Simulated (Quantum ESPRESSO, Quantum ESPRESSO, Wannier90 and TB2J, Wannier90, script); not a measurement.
# TB2J couplings of NaVSe2 against self-consistent energies

Aim: exchange couplings of NaVSe2 from a Wannier model, and a test of them on the energies of other orders.

Method: PBE, plane waves, collinear spins, in Quantum ESPRESSO, Wannier90 and TB2J.

## Step 1: The starting structure

It takes space group R-3m (No. 166, trigonal). Conventional cell: a = 3.763 Å, b = 3.763 Å, c = 20.312 Å, α = 90.00°, β = 90.00°, γ = 120.00°. Nearest to Na lie 6 Se at 2.94 Å. V has 6 Se at 2.59 Å nearest. Se has 3 V at 2.59 Å and 3 Na at 2.94 Å nearest. Farther neighbours and most contacts between anions are not listed.

As a file:

```cif
data_structure
_symmetry_space_group_name_H-M 'R-3m:H'
_symmetry_Int_Tables_number 166
_cell_length_a 3.7631
_cell_length_b 3.7631
_cell_length_c 20.3116
_cell_angle_alpha 90.000
_cell_angle_beta 90.000
_cell_angle_gamma 120.000
_cell_volume 249.09
loop_
_atom_site_label
_atom_site_type_symbol
_atom_site_symmetry_multiplicity
_atom_site_Wyckoff_symbol
_atom_site_fract_x
_atom_site_fract_y
_atom_site_fract_z
_atom_site_occupancy
Na1 Na 3 b 0.66667 0.33333 0.83333 1
V1 V 3 a 0.00000 0.00000 0.00000 1
Se1 Se 6 c 0.33333 0.66667 0.93055 1
```

The cell is taken from the Materials Project. The cell comes from a database of computed structures and need not be a phase that has been made.

## Step 2: The magnetic state

Isotropic couplings come from the two spin channels of a collinear state, so this run has no spin–orbit coupling. It also sets the energy scale for the windows.

Starting order: parallel moments.

Input file scf.in:

```
&control
  calculation = 'scf', prefix = 'w', outdir = './tmp', pseudo_dir = './pseudo'
/
&system
  ibrav = 0, nat = 4, ntyp = 3
  ecutwfc = 66
  occupations = 'smearing', smearing = 'fd', degauss = 0.003675
  nbnd = 35
  nspin = 2
  starting_magnetization(2) = 0.231
/
&electrons
  conv_thr = 1e-09, mixing_beta = 0.4, mixing_mode = 'plain', electron_maxstep = 100
/
CELL_PARAMETERS angstrom
 1.88152728 1.08630028 6.77054485
 -1.88152728 1.08630028 6.77054485
 0.00000000 -2.17260057 6.77054485
ATOMIC_SPECIES
 Na 1.0 Na.upf
 V 1.0 V.upf
 Se 1.0 Se.upf
ATOMIC_POSITIONS crystal
 Na 0.50000000 0.50000000 0.50000000
 V 0.00000000 0.00000000 0.00000000
 Se 0.26388690 0.26388690 0.26388690
 Se 0.73611310 0.73611310 0.73611310
K_POINTS automatic
 5 5 5 0 0 0
```

Command:

```bash
OMP_NUM_THREADS=1 mpirun -n 4 pw.x -nk 4 -in scf.in > scf.out
```

The program printed:

```text
[excerpt: banner, timings and solver notes left out]
Program PWSCF v.7.5 starts
     bravais-lattice index     =            0
     lattice parameter (alat)  =      13.4371  a.u.
     unit-cell volume          =     560.3145 (a.u.)^3
     number of atoms/cell      =            4
     number of atomic types    =            3
     number of electrons       =        54.00
     number of Kohn-Sham states=           35
     kinetic-energy cutoff     =      66.0000  Ry
     charge density cutoff     =     264.0000  Ry
     scf convergence threshold =      1.0E-09
     mixing beta               =       0.4000
     number of iterations used =            8  plain     mixing
     Exchange-correlation= PBE
                           (   1   4   3   4   0   0   0)
     celldm(1)=  13.437065  celldm(2)=   0.000000  celldm(3)=   0.000000
     celldm(4)=   0.000000  celldm(5)=   0.000000  celldm(6)=   0.000000
     crystal axes: (cart. coord. in units of alat)
               a(1) = (   0.264609   0.152772   0.952178 )
               a(2) = (  -0.264609   0.152772   0.952178 )
               a(3) = (   0.000000  -0.305544   0.952178 )
     reciprocal axes: (cart. coord. in units 2 pi/alat)
               b(1) = (  1.889579  1.090949  0.350075 )
               b(2) = ( -1.889579  1.090949  0.350075 )
               b(3) = (  0.000000 -2.181898  0.350075 )
     PseudoPot. # 1 for Na read from file:
     ./pseudo/Na.upf
     Pseudo is Norm-conserving, Zval =  9.0
     Generated using ONCVPSP code by D. R. Hamann
     PseudoPot. # 2 for V  read from file:
     ./pseudo/V.upf
     Pseudo is Norm-conserving + core correction, Zval = 13.0
     Generated using ONCVPSP code by D. R. Hamann
     PseudoPot. # 3 for Se read from file:
     ./pseudo/Se.upf
     Pseudo is Norm-conserving + core correction, Zval = 16.0
     Generated using ONCVPSP code by D. R. Hamann
     atomic species   valence    mass     pseudopotential
     Na                9.00     1.00000     Na( 1.00)
     V                13.00     1.00000     V ( 1.00)
     Se               16.00     1.00000     Se( 1.00)
     Starting magnetic structure
     atomic species   magnetization
     Na              0.000
     V               0.231
     Se              0.000
[... cut ...]
     6.6818   6.7916  10.5856  11.1487  11.2650  11.7378  12.1253  14.0530
    14.1740  15.9176  16.7646
          k = 1.1337 0.6546-0.2100 (  5077 PWs)   bands (ev):
   -53.9719 -42.9867 -38.3289 -38.3284 -38.3272 -38.3256 -38.3153 -38.3139
   -38.3122 -38.3119 -38.3059 -38.3051 -27.8500 -27.8332 -27.8142 -14.9151
   -14.8933 -14.8910  -3.6757  -3.4251   4.1872   4.8184   6.4266   6.7243
     7.0853   7.1516   9.9726  11.2127  11.2718  12.0252  12.2708  13.1680
    13.8943  15.5685  15.9394
          k =-0.0000 0.0000 0.4201 (  5031 PWs)   bands (ev):
   -53.9722 -42.9877 -38.3239 -38.3239 -38.3220 -38.3220 -38.3143 -38.3143
   -38.3058 -38.3058 -38.3032 -38.2982 -27.8550 -27.8086 -27.8086 -14.8970
   -14.8851 -14.8851  -4.5818  -3.7291   4.8003   6.5503   6.6398   6.6398
     8.5284   8.5284  10.4874  10.4874  10.9772  12.3816  12.3816  13.8669
    14.0187  15.2156  17.0668
          k = 0.0000 1.7455 0.1400 (  5051 PWs)   bands (ev):
   -53.9722 -42.9873 -38.3259 -38.3254 -38.3243 -38.3228 -38.3164 -38.3147
   -38.3112 -38.3081 -38.3043 -38.3000 -27.8531 -27.8181 -27.8108 -14.8967
   -14.8948 -14.8885  -4.2780  -3.6109   5.1424   5.3580   6.6746   6.7503
     7.4115   7.8465  10.3646  11.0573  11.2352  11.4248  12.1144  14.6067
    15.2309  15.8775  16.6407
     the Fermi energy is     9.0824 ev
!    total energy              =    -724.19605376 Ry
     estimated scf accuracy    <          2.4E-10 Ry
     smearing contrib. (-TS)   =      -0.00338812 Ry
     internal energy E=F+TS    =    -724.19266564 Ry
     The total energy is F=E-TS. E is the sum of the following terms:
     one-electron contribution =    -421.35282215 Ry
     hartree contribution      =     223.04645313 Ry
     xc contribution           =    -133.66264980 Ry
     ewald contribution        =    -392.22364682 Ry
     total magnetization       =     2.00 Bohr mag/cell
     absolute magnetization    =     2.48 Bohr mag/cell
     convergence has been achieved in  13 iterations
     XML data file, charge density, pseudopotentials, collected wavefunctions
     Called by init_run:
     Called by electrons:
     Called by c_bands:
     Called by *egterg:
     Called by h_psi:
                                        0.00s GPU  (     558 calls)
     General routines
     Parallel routines
=------------------------------------------------------------------------------=
   JOB DONE.
=------------------------------------------------------------------------------=
=------------------------------------------------------------------------------=
   JOB DONE.
=------------------------------------------------------------------------------=
```

Wall time 66 s (4 MPI ranks of Intel Xeon 6975P-C (Granite Rapids), shared host).

This step gave:

```yaml
fermi_energy: 9.082 eV
magnetization: 2 μB
absolute_magnetization: 2.48 μB
```

Spin moment in the sphere by atom:

```csv
atom,spin moment in the sphere (μB)
Na1,0.00
V2,1.91
Se3,-0.09
Se4,-0.09
```

The run ends ferromagnetic, in the typed pattern.

## Step 3: States on the Wannier mesh

This interface needs every point of a uniform mesh, without symmetry, and many empty states for the outer window.

Input file nscf.in:

```
&control
  calculation = 'nscf', prefix = 'w', outdir = './tmp', pseudo_dir = './pseudo', verbosity = 'low'
/
&system
  ibrav = 0, nat = 4, ntyp = 3
  ecutwfc = 66
  occupations = 'smearing', smearing = 'fd', degauss = 0.003675
  nbnd = 41
  nspin = 2
  starting_magnetization(2) = 0.231
  nosym = .true., noinv = .true.
/
&electrons
  conv_thr = 1e-09, mixing_beta = 0.4, mixing_mode = 'plain', electron_maxstep = 100, diago_full_acc = .true.
/
CELL_PARAMETERS angstrom
 1.88152728 1.08630028 6.77054485
 -1.88152728 1.08630028 6.77054485
 0.00000000 -2.17260057 6.77054485
ATOMIC_SPECIES
 Na 1.0 Na.upf
 V 1.0 V.upf
 Se 1.0 Se.upf
ATOMIC_POSITIONS crystal
 Na 0.50000000 0.50000000 0.50000000
 V 0.00000000 0.00000000 0.00000000
 Se 0.26388690 0.26388690 0.26388690
 Se 0.73611310 0.73611310 0.73611310
K_POINTS crystal
64
 0.0000000000 0.0000000000 0.0000000000 0.01562500
 0.0000000000 0.0000000000 0.2500000000 0.01562500
 0.0000000000 0.0000000000 0.5000000000 0.01562500
 ... (the rest of the uniform mesh)
```

Command:

```bash
OMP_NUM_THREADS=1 mpirun -n 4 pw.x -nk 4 -in nscf.in > nscf.out
```

The program printed:

```text
[excerpt: banner, timings and solver notes left out]
[banner, memory and clock lines left out]
     bravais-lattice index     =            0
     lattice parameter (alat)  =      13.4371  a.u.
     unit-cell volume          =     560.3145 (a.u.)^3
     number of atoms/cell      =            4
     number of atomic types    =            3
     number of electrons       =        54.00
     number of Kohn-Sham states=           41
     kinetic-energy cutoff     =      66.0000  Ry
     charge density cutoff     =     264.0000  Ry
[...]
new r_m :   0.1503 (alat units)  2.0192 (a.u.) for type    3
     The potential is recalculated from file :
     ./tmp/w.save/charge-density
     Starting wfcs are   33 randomized atomic wfcs +    8 random wfcs
     Band Structure Calculation
     End of band structure calculation
     Number of k-points >= 100: set verbosity='high' to print the bands.
     the Fermi energy is     9.0759 ev
     (compare with:     9.0824 eV, computed in scf)
     XML data file, pseudopotentials, collected wavefunctions
                                        0.00s GPU  (    1517 calls)
                                        0.00s GPU  (    1517 calls)
```

The job ended after 2.1 min (4 MPI ranks).

## Step 4: The interface to Wannier90, spin up

Overlaps and projections are written for Wannier90; the same call with spin_component = 'down' serves the other channel.

Input file pw2wan.in:

```
&inputpp
  outdir = './tmp', prefix = 'w', seedname = 'w_up'
  write_mmn = .true., write_amn = .true., spin_component = 'up'
/
```

Command:

```bash
OMP_NUM_THREADS=1 mpirun -n 4 pw2wannier90.x -in pw2wan.in > pw2wannier90_up.out
```

The program printed:

```text
[excerpt: banner, timings and solver notes left out]
[banner, memory and clock lines left out]
     Reading nscf_save data
     ./tmp/w.save/
     IMPORTANT: XC functional enforced from input :
     Exchange-correlation= PBE
                           (   1   4   3   4   0   0   0)
     Any further DFT definition will be discarded
     Please, verify this is what you really want
     Reading collected, re-writing distributed wavefunctions
      Spin CASE ( up )
  Wannier mode is: standalone
  -----------------
  *** Reading nnkp
  -----------------
[...]
[... cut ...]
   -0.000000   -0.000000    2.102723  1  2  1    1.000000
   -0.000000   -0.000000    2.102723  1  3  1    1.000000
  Reading data about k-point neighbours
  All neighbours are found
  Opening pp-files
  *** Compute  A projections
  Number of local k points =      128
  AMN calculated
  ---------------
  *** Compute  M
  ---------------
  Number of local k points =      128
  MMN calculated
  *** Orbital terms are not computed
  *** SHC terms are not computed
  ----------------
  *** Write bands
  ----------------
  *** Plot info is not printed
  *** Parity info is not printed
  ------------
  *** Stop pp
  ------------
     Internal routines:
     Internal routines:
```

It took 11 s on 4 MPI ranks.

## Step 5: Wannier90, spin up

The subspace is chosen for smoothness across the zone with the frozen states kept; with no localisation steps the functions are the projections of the trial orbitals on that subspace.

Input file w_up.win:

```
num_wann = 14
num_bands = 23
exclude_bands = 1-18
dis_win_max = 19.78
dis_froz_max = 11.08
dis_num_iter = 100
dis_conv_tol = 1e-7
dis_mix_ratio = 0.8
num_iter = 0
conv_tol = 1e-6
conv_window = 4
num_print_cycles = 50
guiding_centres = true
write_hr = true
write_xyz = true
begin projections
f=0.000000,0.000000,0.000000:s;d
f=0.263887,0.263887,0.263887:s;p
f=0.736113,0.736113,0.736113:s;p
end projections
begin unit_cell_cart
ang
 1.88152728 1.08630028 6.77054485
 -1.88152728 1.08630028 6.77054485
 0.00000000 -2.17260057 6.77054485
end unit_cell_cart
begin atoms_frac
Na 0.50000000 0.50000000 0.50000000
V 0.00000000 0.00000000 0.00000000
Se 0.26388690 0.26388690 0.26388690
Se 0.73611310 0.73611310 0.73611310
end atoms_frac
mp_grid = 4 4 4
begin kpoints
 0.0000000000 0.0000000000 0.0000000000
 0.0000000000 0.0000000000 0.2500000000
 0.0000000000 0.0000000000 0.5000000000
 ... (the rest of the uniform mesh)
end kpoints
```

Command:

```bash
OMP_NUM_THREADS=1 mpirun -n 4 wannier90.x w_up > wannier90_up.out
```

The program printed:

```text
[excerpt: banners, tables of k-points and intermediate centres left out]
                                    SYSTEM
                                    ------
                              Lattice Vectors (Ang)
                    a_1     1.881527   1.086300   6.770545
                    a_2    -1.881527   1.086300   6.770545
                    a_3     0.000000  -2.172601   6.770545
                   Unit Cell Volume:      83.03005  (Ang^3)
                        Reciprocal-Space Vectors (Ang^-1)
                    b_1     1.669703   0.964004   0.309339
[...]
 All done: wannier90 exiting
```

This step gave:

* gauge-invariant spread: 18.30 Å²
* diagonal spread: 0.01960 Å²
* off-diagonal spread: 5.522 Å²
* total spread: 23.84 Å²

Interpolated by postw90 (geninterp) along a path through the zone, the model misses the run's bands near the Fermi energy by 20 meV r.m.s. (119 meV at most).

## Step 6: Wannier90, spin down

w_dn.win is the same file as w_up.win; the overlaps are those of the other spin channel.

Command:

```bash
OMP_NUM_THREADS=1 mpirun -n 4 wannier90.x w_dn > wannier90_dn.out
```

The program printed:

```text
[excerpt: banners, tables of k-points and intermediate centres left out]
                                    SYSTEM
                                    ------
                              Lattice Vectors (Ang)
                    a_1     1.881527   1.086300   6.770545
                    a_2    -1.881527   1.086300   6.770545
                    a_3     0.000000  -2.172601   6.770545
                   Unit Cell Volume:      83.03005  (Ang^3)
                        Reciprocal-Space Vectors (Ang^-1)
                    b_1     1.669703   0.964004   0.309339
[...]
 All done: wannier90 exiting
```

Wannier90's subspace iteration was stopped at its cap, which is common practice; the check of the interpolation is the first test of the model.

Numbers from this step:

```
gauge-invariant spread : 18.55 Å²
diagonal spread        : 0.01645 Å²
off-diagonal spread    : 5.695 Å²
total spread           : 24.26 Å²
```

Interpolated by postw90 (geninterp) along a path through the zone, the model misses the run's bands near the Fermi energy by 25 meV r.m.s. (143 meV at most).

(Continued in part 2 of 2.)

[Logs and program files are shortened in this print: banners, set-up blocks, solver, clock and traceback lines can be left out without a mark of their own.]

[Logs are printed without paths, hosts, clocks, repeated set-up lines and the standing remarks that a program may print on its own settings, such as how far it seeks lower states.]

[Hosts, paths, dates, database ids (printed as entryN), source tags and the programs' standing remarks are cut or masked in the printed files.]

[Where a cell is said to come from a database of computed structures, the database is the Materials Project.]

[Lattice constants of own cells that a recipe calls measured were typed without a cited source.]
